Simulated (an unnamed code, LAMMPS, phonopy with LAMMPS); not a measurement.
# WS2 (P-3m1): interatomic potentials against DFT phonons

Wanted: phonons and thermal properties of WS2 (P-3m1) from fitted potentials, beside DFT.

Calculated with the unnamed code; DFT LDA, scalar-relativistic, plane waves, PAW (first level).

**1. Starting point**

It takes space group P-3m1 (No. 164, trigonal). The conventional cell has a = 3.183 Å, b = 3.183 Å, c = 23.669 Å, α = 90.00°, β = 90.00°, γ = 120.00°. Nearest to W lie 6 S at 2.41 Å. Nearest to S lie 3 W at 2.41 Å. S has 3 W at 2.41 Å nearest. Farther neighbours and most contacts between anions are not listed.

**2. A probe with smearing**

A cheap run with smearing and empty bands tells whether the crystal has a gap, which sets the smearing width and the k meshes later on.

input.yaml reads:

```yaml
crystal:
  lattice:
    - [3.18320856, 0.0, 0.0]
    - [-1.59160428, 2.75673948, 0.0]
    - [0.0, 0.0, 23.66876325]
  atoms:
    - { symbol: W, position: [0.33333333, 0.66666667, 0.63731754] }
    - { symbol: W, position: [0.66666667, 0.33333333, 0.36268246] }
    - { symbol: S, position: [0.33333333, 0.66666667, 0.29681611] }
    - { symbol: S, position: [0.66666667, 0.33333333, 0.57144183] }
    - { symbol: S, position: [0.33333333, 0.66666667, 0.42855817] }
    - { symbol: S, position: [0.66666667, 0.33333333, 0.70318389] }
kpoints:
  mp_grid: { grid: [6, 6, 1] }
hamiltonian:
  xc: lda
scf:
  occupations: { method: gaussian, width: 0.1 }
output:
  forces: true
  stress: true
  eigenvalues: true
```

Run with:

```console
$ dft run input.yaml --threads 2 --pin off --max-ram 5120MiB --backend cpu --events-out ev --progress --plain --runs-dir out
```

Numbers of over 12 decimals in the logs are rounded to 6 here.

Log:

```text
Engine: dft, aarch64-unknown-linux-gnu
Pseudopotentials: kind: paw
Pseudopotential: W, paw, valence charge 14, recommended cutoff 420 eV (normal), W.paw
Pseudopotential: S, paw, valence charge 6, recommended cutoff 420 eV (normal), S.paw
Functional definition: SPW92
  exchange = slater_x
  correlation = pw_c
Crystal: 6 atoms, lattice volume = 207.700 Å³
Basis set: ecut = 420 eV, 4099 PW (Γ)
Bands: 32, of which v1, the nominal top of the filled ones, is band 26 counted from 1 (25 counted from 0)
Symmetry: 12 space group operations
Space group: P-3m1 (ITA 164), of the structure as read, at distance tolerance 5.9e-5 Å
k-points: 7 of 36
Non-local potential: W, projectors of the file, l = 0: 3, l = 1: 2, l = 2: 2, l = 3: 1
Non-local potential: S, projectors of the file, l = 0: 2, l = 1: 2, l = 2: 2
PAW form: soft (Blöchl's): semilocal exchange-correlation on the pseudo side does not see the compensation charge
[...]
atom   1  W     -0.00000000     0.00000000     0.00318028
  atom   2  W     -0.00000000    -0.00000000    -0.00318028
  atom   3  S      0.00000000     0.00000000     0.38832953
  atom   4  S      0.00000000    -0.00000000     0.29926565
  atom   5  S     -0.00000000     0.00000000    -0.29926565
  atom   6  S     -0.00000000    -0.00000000    -0.38832953
  max |Σ_I F_I| component: 1.11e-16 eV/Å
--- Stress (GPa, compression-positive) ---
       -3.434424       0.000000      -0.000000
       -0.000000      -3.434424      -0.000000
       -0.000000       0.000000      -2.083895
  P = ⅓ Tr σ = -2.9842 GPa (-29.842 kbar)
--- Band table (eV; the first three rows and the last of 7) ---
  k-point 0: bands = [... 22 lower, 0.9926, 0.9926, 2.4433, 2.9558, 5.5117, 5.5117, 5.5145, 5.5145, ... 2 higher]
  k-point 1: bands = [... 22 lower, 1.1273, 1.4718, 2.2191, 2.4066, 4.9002, 5.1757, 5.3472, 5.3672, ... 2 higher]
  k-point 2: bands = [... 22 lower, 1.0051, 1.0340, 1.3976, 1.4861, 5.0641, 5.1570, 5.1998, 5.3789, ... 2 higher]
  k-point 6: bands = [... 22 lower, 0.3498, 0.3498, 2.5796, 2.6393, 4.3863, 4.3863, 5.7277, 6.1512, ... 2 higher]
[key lines of the parts left out:]
SCF converged after 9 iterations
Free energy (F): -23743.164170 eV
Fermi energy:    3.666210 eV
```

Run time: 1.9 s. Hardware: 2 threads of Arm Neoverse V2, shared host; peak memory 0.42 GiB; 3.1 s of CPU time.

Worked out from the results:

```yaml
pressure: -2.984 GPa
gap_on_the_k_mesh: 1.430 eV
volume_per_atom: 34.62 Å³
```

A gap of 1.4 eV opens on this mesh, so the crystal is taken as an insulator; the start stands at -3.0 GPa.

**3. Relaxing the cell and atoms**

Harmonic phonons need atoms free of forces, and the cell at zero pressure is wanted, so the reference level first brings cell and atoms to rest.

input.yaml, the sections that differ from step 2:

```yaml
kpoints:
  mp_grid: { grid: [9, 9, 1] }
scf:
  occupations: { method: gaussian, width: 0.02 }
output:
  forces: true
  stress: true
  eigenvalues: true
  write_density: true
  write_potential: true
  elf: true
  volumetric_format: npy
relax:
  adjacent_minimum: "off"
  f_tol: 0.005
  max_steps: 80
  cell: { stress_tol: 0.05 }
# crystal, hamiltonian: as in step 2
```

Log:

```text
[...]
Crystal: 6 atoms, lattice volume = 207.700 Å³
Basis set: ecut = 420 eV, 4099 PW (Γ)
Bands: 32, of which v1, the nominal top of the filled ones, is band 26 counted from 1 (25 counted from 0)
Symmetry: 12 space group operations
[...]
k-points: 12 of 81
[...]
SCF iter   1: F=—  HF=-23743.207106 eV  |F-HF|=—  |Δ(HF+E_count)|=         —  Δρ=7.85e-3  dr2=2.80e-1  ethr=1.77e-3  ⟨swp⟩=8.8  Hψ=2034  notcnv=0
[...]
SCF iter   9: F=-23743.168933 eV  HF=-23743.168933 eV  |F-HF|=3.51e-8  |Δ(HF+E_count)|=   2.75e-8  Δρ=2.49e-6  dr2=3.80e-8  ethr=1.92e-10  ⟨swp⟩=16.6  Hψ=3602  notcnv=0
SCF 1 converged in 9 iterations: F = -23743.168933 eV  dr2 = 3.80e-8
[...]
relax step   1: F+E_penalty+E_count = -23743.16893254 eV  Δ(F+E_penalty+E_count) = +0.000e0 eV  max|allowed force component| = 3.924e-1 eV/Å  Δτ_max = 0.0000 Å  P = -2.992 GPa  Ω = 207.700 Å³  (9 SCF iters, dr2 threshold 1.00e-7 eV, accepted)
[...]
relax step   2: F+E_penalty+E_count = -23743.18711354 eV  Δ(F+E_penalty+E_count) = -1.818e-2 eV  max|allowed force component| = 1.772e-1 eV/Å  Δτ_max = 0.1935 Å  P = +1.832 GPa  Ω = 189.936 Å³  energy of the carried Pulay correction = +1.466e-3 eV  (10 SCF iters, dr2 threshold 6.00e-7 eV, accepted)
[...]
relax step   4: F+E_penalty+E_count = -23743.27432359 eV  Δ(F+E_penalty+E_count) = -3.018e-4 eV  max|allowed force component| = 2.260e-2 eV/Å  Δτ_max = 0.0415 Å  P = -0.118 GPa  Ω = 198.396 Å³  energy of the carried Pulay correction = +7.515e-4 eV  (8 SCF iters, dr2 threshold 4.77e-7 eV, accepted)
[...]
relax step   6: F+E_penalty+E_count = -23743.27435322 eV  Δ(F+E_penalty+E_count) = +7.804e-4 eV  max|allowed force component| = 2.919e-3 eV/Å  Δτ_max = 0.0000 Å  P = -0.010 GPa  Ω = 197.480 Å³  stress off target by 1.55e-2 GPa  SCF on the basis re-selected at this cell (its energy is not comparable with the rows above)  (7 SCF iters)
basis re-selected at this cell: Δ(F+E_penalty+E_count) = +7.804e-4 eV, ΔP = -0.001 GPa vs the last step (what re-selecting the basis moved, of the pressure what is left beyond the Pulay correction that the steps carried, after the strain that the cell walked since its last selection, with what the two solves' SCF thresholds leave and, on support functions, any second-order correction that the steps lacked; it is no m [...]
WARN: The output density's exchange-correlation potential varies sharply where the density is thin. Do not read a vacuum level from v_tot or v_xc, or from such a field of the output density. On a cell that repeats whose density bears no net charge and no dipole along the vacuum's axis use v_es (v_loc + v_h of the components); under efield.dipole_correction with no amplitude use v_es + v_field, which holds any externa [...]
SCF converged after 7 iterations
Free energy (F): -23743.274353 eV
[...]
Internal energy: -23743.274353 eV  (E = F + TS)
E sigma→0 (E₀):  -23743.274353 eV
Fermi energy:    4.231613 eV
[...]
--- Forces (eV/Å), atoms counted from 1 ---
  atom   1  W      0.00000000     0.00000000    -0.00291934
  atom   2  W     -0.00000000    -0.00000000     0.00291934
  atom   3  S      0.00000000     0.00000000     0.00001760
  atom   4  S      0.00000000    -0.00000000    -0.00136031
  atom   5  S      0.00000000     0.00000000     0.00136031
  atom   6  S      0.00000000    -0.00000000    -0.00001760
  max |Σ_I F_I| component: 1.39e-17 eV/Å
--- Stress (GPa, compression-positive) ---
       -0.006719       0.000000      -0.000000
        0.000000      -0.006719       0.000000
       -0.000000       0.000000      -0.015504
  P = ⅓ Tr σ = -0.0096 GPa (-0.096 kbar)
--- Band table (eV; the first three rows and the last of 12) ---
  k-point 0: bands = [... 22 lower, 1.5245, 1.5245, 2.7048, 3.5125, 6.0973, 6.0973, 6.1127, 6.1127, ... 2 higher]
  k-point 1: bands = [... 22 lower, 1.5866, 1.9721, 2.6725, 3.2202, 5.7755, 5.8965, 5.9482, 6.0346, ... 2 higher]
  k-point 2: bands = [... 22 lower, 1.3462, 1.7669, 2.2866, 2.3758, 5.2093, 5.6633, 5.7225, 5.8634, ... 2 higher]
  k-point 11: bands = [... 22 lower, 0.7173, 0.7173, 2.9927, 3.1209, 5.0555, 5.0555, 5.9645, 6.6785, ... 2 higher]
--- Relaxed structure (5 steps of the walk, 5 accepted, 1 SCFs on fresh bases) ---
  F+E_penalty+E_count = -23743.27435322 eV   max|allowed force component| = 2.919e-3 eV/Å   (the final SCF, on the basis selected at the relaxed cell)
  cell:  # Å, volume = 197.4801 Å³
    - [3.126140, 0, -1.3100236818697563e-17]
    - [-1.563070, 2.707317, 6.550118409348781e-18]
    - [-9.740687669442514e-17, 0, 23.333275]
  atoms:
    - { symbol: W, position: [0.333333, 0.666667, 0.630309] }
    - { symbol: W, position: [0.666667, 0.333333, 0.369691] }
    - { symbol: S, position: [0.333333, 0.666667, 0.302835] }
    - { symbol: S, position: [0.666667, 0.333333, 0.563337] }
    - { symbol: S, position: [0.333333, 0.666667, 0.436663] }
    - { symbol: S, position: [0.666667, 0.333333, 0.697165] }
```

Elapsed: 17 s, on 2 threads; peak memory 0.46 GiB; 32 s of CPU time.

The steps of the relaxation:

```tsv
step	energy less that of the first step (eV)	largest force component (eV/Å)	pressure (GPa)	volume (Å³)
1	0.0000	0.3924	-2.99	207.70
2	-0.0182	0.1772	1.83	189.94
3	-0.1051	0.0874	-0.34	198.38
4	-0.1054	0.0226	-0.12	198.40
5	-0.1062	0.0029	-0.01	197.48
6*	-0.1054	0.0029	-0.01	197.48
```

Relaxation steps marked * repeat the geometry before them on a plane-wave basis chosen anew for their cell, so energy and pressure can jump there.

Forces are held to the 12 operations that the run works with; a distortion that breaks them can't arise in this run.

```tsv
conventional cell, symmetrised	before	after	change
a (Å)	3.183	3.126	-1.8 %
b (Å)	3.183	3.126	-1.8 %
```

The atoms that moved most (Å, along periodic axes as changes of fractional coordinates times the final cell, across vacuum about the mean position):

```tsv
atom	dx	dy	dz	length
S4	0.000	0.000	-0.213	0.213
S5	0.000	0.000	0.213	0.213
W1	0.000	0.000	-0.210	0.210
W2	0.000	0.000	0.210	0.210
S3	0.000	0.000	0.209	0.209
S6	0.000	0.000	-0.209	0.209
```

The relaxed structure:

```xyz
6
Lattice="3.1261 0.0000 0.0000 -1.5631 2.7073 0.0000 0.0000 0.0000 23.3333" Properties=species:S:1:pos:R:3
W     0.0000    1.8049   14.7072
W     1.5631    0.9024    8.6261
S     0.0000    1.8049    7.0661
S     1.5631    0.9024   13.1445
S     0.0000    1.8049   10.1888
S     1.5631    0.9024   16.2671
```

Numbers from this step:

| Item | Value |
| --- | --- |
| pressure | -0.009647 GPa |
| gap on the k-mesh | 1.439 eV |
| volume per atom | 32.91 Å³ |

**4. Tight relaxation**

Linear response wants forces and stress near zero, so the relaxation is tightened. Mesh or smearing change with it, which can move the cell a little.

input.yaml, the sections that differ from step 3:

```yaml
crystal:
  lattice:
    - [3.1261403774, 0.0, 0.0]
    - [-1.5630701887, 2.7073169826, 0.0]
    - [0.0, 0.0, 23.3332752415]
  atoms:
    - { symbol: W, position: [0.3333333333, 0.6666666667, 0.6303091693] }
    - { symbol: W, position: [0.6666666667, 0.3333333333, 0.3696908307] }
    - { symbol: S, position: [0.3333333333, 0.6666666667, 0.3028347577] }
    - { symbol: S, position: [0.6666666667, 0.3333333333, 0.5633372327] }
    - { symbol: S, position: [0.3333333333, 0.6666666667, 0.4366627673] }
    - { symbol: S, position: [0.6666666667, 0.3333333333, 0.6971652423] }
scf:
  occupations: { method: fixed }
relax:
  adjacent_minimum: "off"
  f_tol: 0.001
  max_steps: 60
  cell: { stress_tol: 0.01 }
# kpoints, hamiltonian, output: as in step 3
```

Log:

```text
[...]
Crystal: 6 atoms, lattice volume = 197.480 Å³
Basis set: ecut = 420 eV, 3845 PW (Γ)
Bands: 32, of which v1, the nominal top of the filled ones, is band 26 counted from 1 (25 counted from 0)
Symmetry: 12 space group operations
[...]
k-points: 12 of 81
[...]
SCF iter   1: F=—  HF=-23743.308128 eV  |F-HF|=—  |Δ(HF+E_count)|=         —  Δρ=7.84e-3  dr2=2.41e-1  ethr=1.77e-3  ⟨swp⟩=6.2  Hψ=1760  notcnv=0  defer=41
[...]
SCF iter   9: F=-23743.274353 eV  HF=-23743.274353 eV  |F-HF|=5.33e-8  |Δ(HF+E_count)|=   1.10e-8  Δρ=4.15e-6  dr2=6.60e-8  ethr=1.92e-10  ⟨swp⟩=21.0  Hψ=3988  notcnv=0
SCF 1 converged in 9 iterations: F = -23743.274353 eV  dr2 = 6.60e-8
[...]
relax step   1: F+E_penalty+E_count = -23743.27435318 eV  Δ(F+E_penalty+E_count) = +0.000e0 eV  max|allowed force component| = 2.950e-3 eV/Å  Δτ_max = 0.0000 Å  P = -0.010 GPa  Ω = 197.480 Å³  (9 SCF iters, dr2 threshold 1.00e-7 eV, accepted)
[...]
relax step   2: F+E_penalty+E_count = -23743.27425315 eV  Δ(F+E_penalty+E_count) = +1.000e-4 eV  max|allowed force component| = 9.900e-3 eV/Å  Δτ_max = 0.0156 Å  P = +0.018 GPa  Ω = 197.302 Å³  energy of the carried Pulay correction = +1.557e-5 eV  (10 SCF iters, dr2 threshold 6.13e-10 eV, rejected (line search))
[...]
relax step   4: F+E_penalty+E_count = -23743.27436904 eV  Δ(F+E_penalty+E_count) = +7.228e-6 eV  max|allowed force component| = 8.046e-4 eV/Å  Δτ_max = 0.0000 Å  P = +0.001 GPa  Ω = 197.449 Å³  stress off target by 3.96e-3 GPa  SCF on the basis re-selected at this cell (its energy is not comparable with the rows above)  (7 SCF iters)
[...]
SCF converged after 7 iterations
Free energy (F): -23743.274369 eV
[...]
Internal energy: -23743.274369 eV  (E = F + TS)
E sigma→0 (E₀):  -23743.274369 eV
Fermi energy:    3.520568 eV
[...]
--- Forces (eV/Å), atoms counted from 1 ---
  atom   1  W     -0.00000000    -0.00000000     0.00012264
  atom   2  W     -0.00000000     0.00000000    -0.00012264
  atom   3  S     -0.00000000    -0.00000000    -0.00046101
  atom   4  S      0.00000000     0.00000000    -0.00080459
  atom   5  S      0.00000000    -0.00000000     0.00080459
  atom   6  S      0.00000000     0.00000000     0.00046101
  max |Σ_I F_I| component: 2.31e-18 eV/Å
--- Stress (GPa, compression-positive) ---
       -0.000735       0.000000       0.000000
        0.000000      -0.000735      -0.000000
        0.000000      -0.000000       0.003964
  P = ⅓ Tr σ = 0.0008 GPa (0.008 kbar)
--- Band table (eV; the first three rows and the last of 12) ---
  k-point 0: bands = [... 22 lower, 1.5259, 1.5259, 2.7062, 3.5206, 6.0982, 6.0982, 6.1140, 6.1140, ... 2 higher]
  k-point 1: bands = [... 22 lower, 1.5879, 1.9750, 2.6739, 3.2252, 5.7781, 5.8983, 5.9497, 6.0344, ... 2 higher]
  k-point 2: bands = [... 22 lower, 1.3471, 1.7698, 2.2881, 2.3771, 5.2116, 5.6666, 5.7225, 5.8659, ... 2 higher]
  k-point 11: bands = [... 22 lower, 0.7200, 0.7200, 2.9929, 3.1229, 5.0569, 5.0569, 5.9619, 6.6833, ... 2 higher]
--- Relaxed structure (3 steps of the walk, 2 accepted, 1 SCFs on fresh bases) ---
[...]
cell:  # Å, volume = 197.4491 Å³
    - [3.126100, 0.0, 0]
    - [-1.563050, 2.707282, 0]
    - [-4.307024327758848e-19, 0, 23.330217]
  atoms:
    - { symbol: W, position: [0.333333, 0.666667, 0.630131] }
    - { symbol: W, position: [0.666667, 0.333333, 0.369869] }
    - { symbol: S, position: [0.333333, 0.666667, 0.303004] }
    - { symbol: S, position: [0.666667, 0.333333, 0.563154] }
    - { symbol: S, position: [0.333333, 0.666667, 0.436846] }
    - { symbol: S, position: [0.666667, 0.333333, 0.696996] }
```

Wall time 9.6 s (2 threads); peak memory 0.46 GiB; 19 s of CPU time.

Little changed from the start: no atom moved by 0.005 Å and no cell edge by 0.1 %.

Worked out from the results:

- pressure: 8.31e-4 GPa
- gap on the k-mesh: 1.431 eV

The pressure is down to 8.3e-4 GPa, small enough for phonons.

(Part 1 of 3 ends here.)

[Host names and launcher messages were left out of these logs when they were recorded.]

[Logs are printed without paths, hosts, clocks, repeated set-up lines and the standing remarks that a program may print on its own settings, such as how far it seeks lower states.]

[Hosts, paths, dates, database ids (printed as entryN), source tags and the programs' standing remarks are cut or masked in the printed files.]
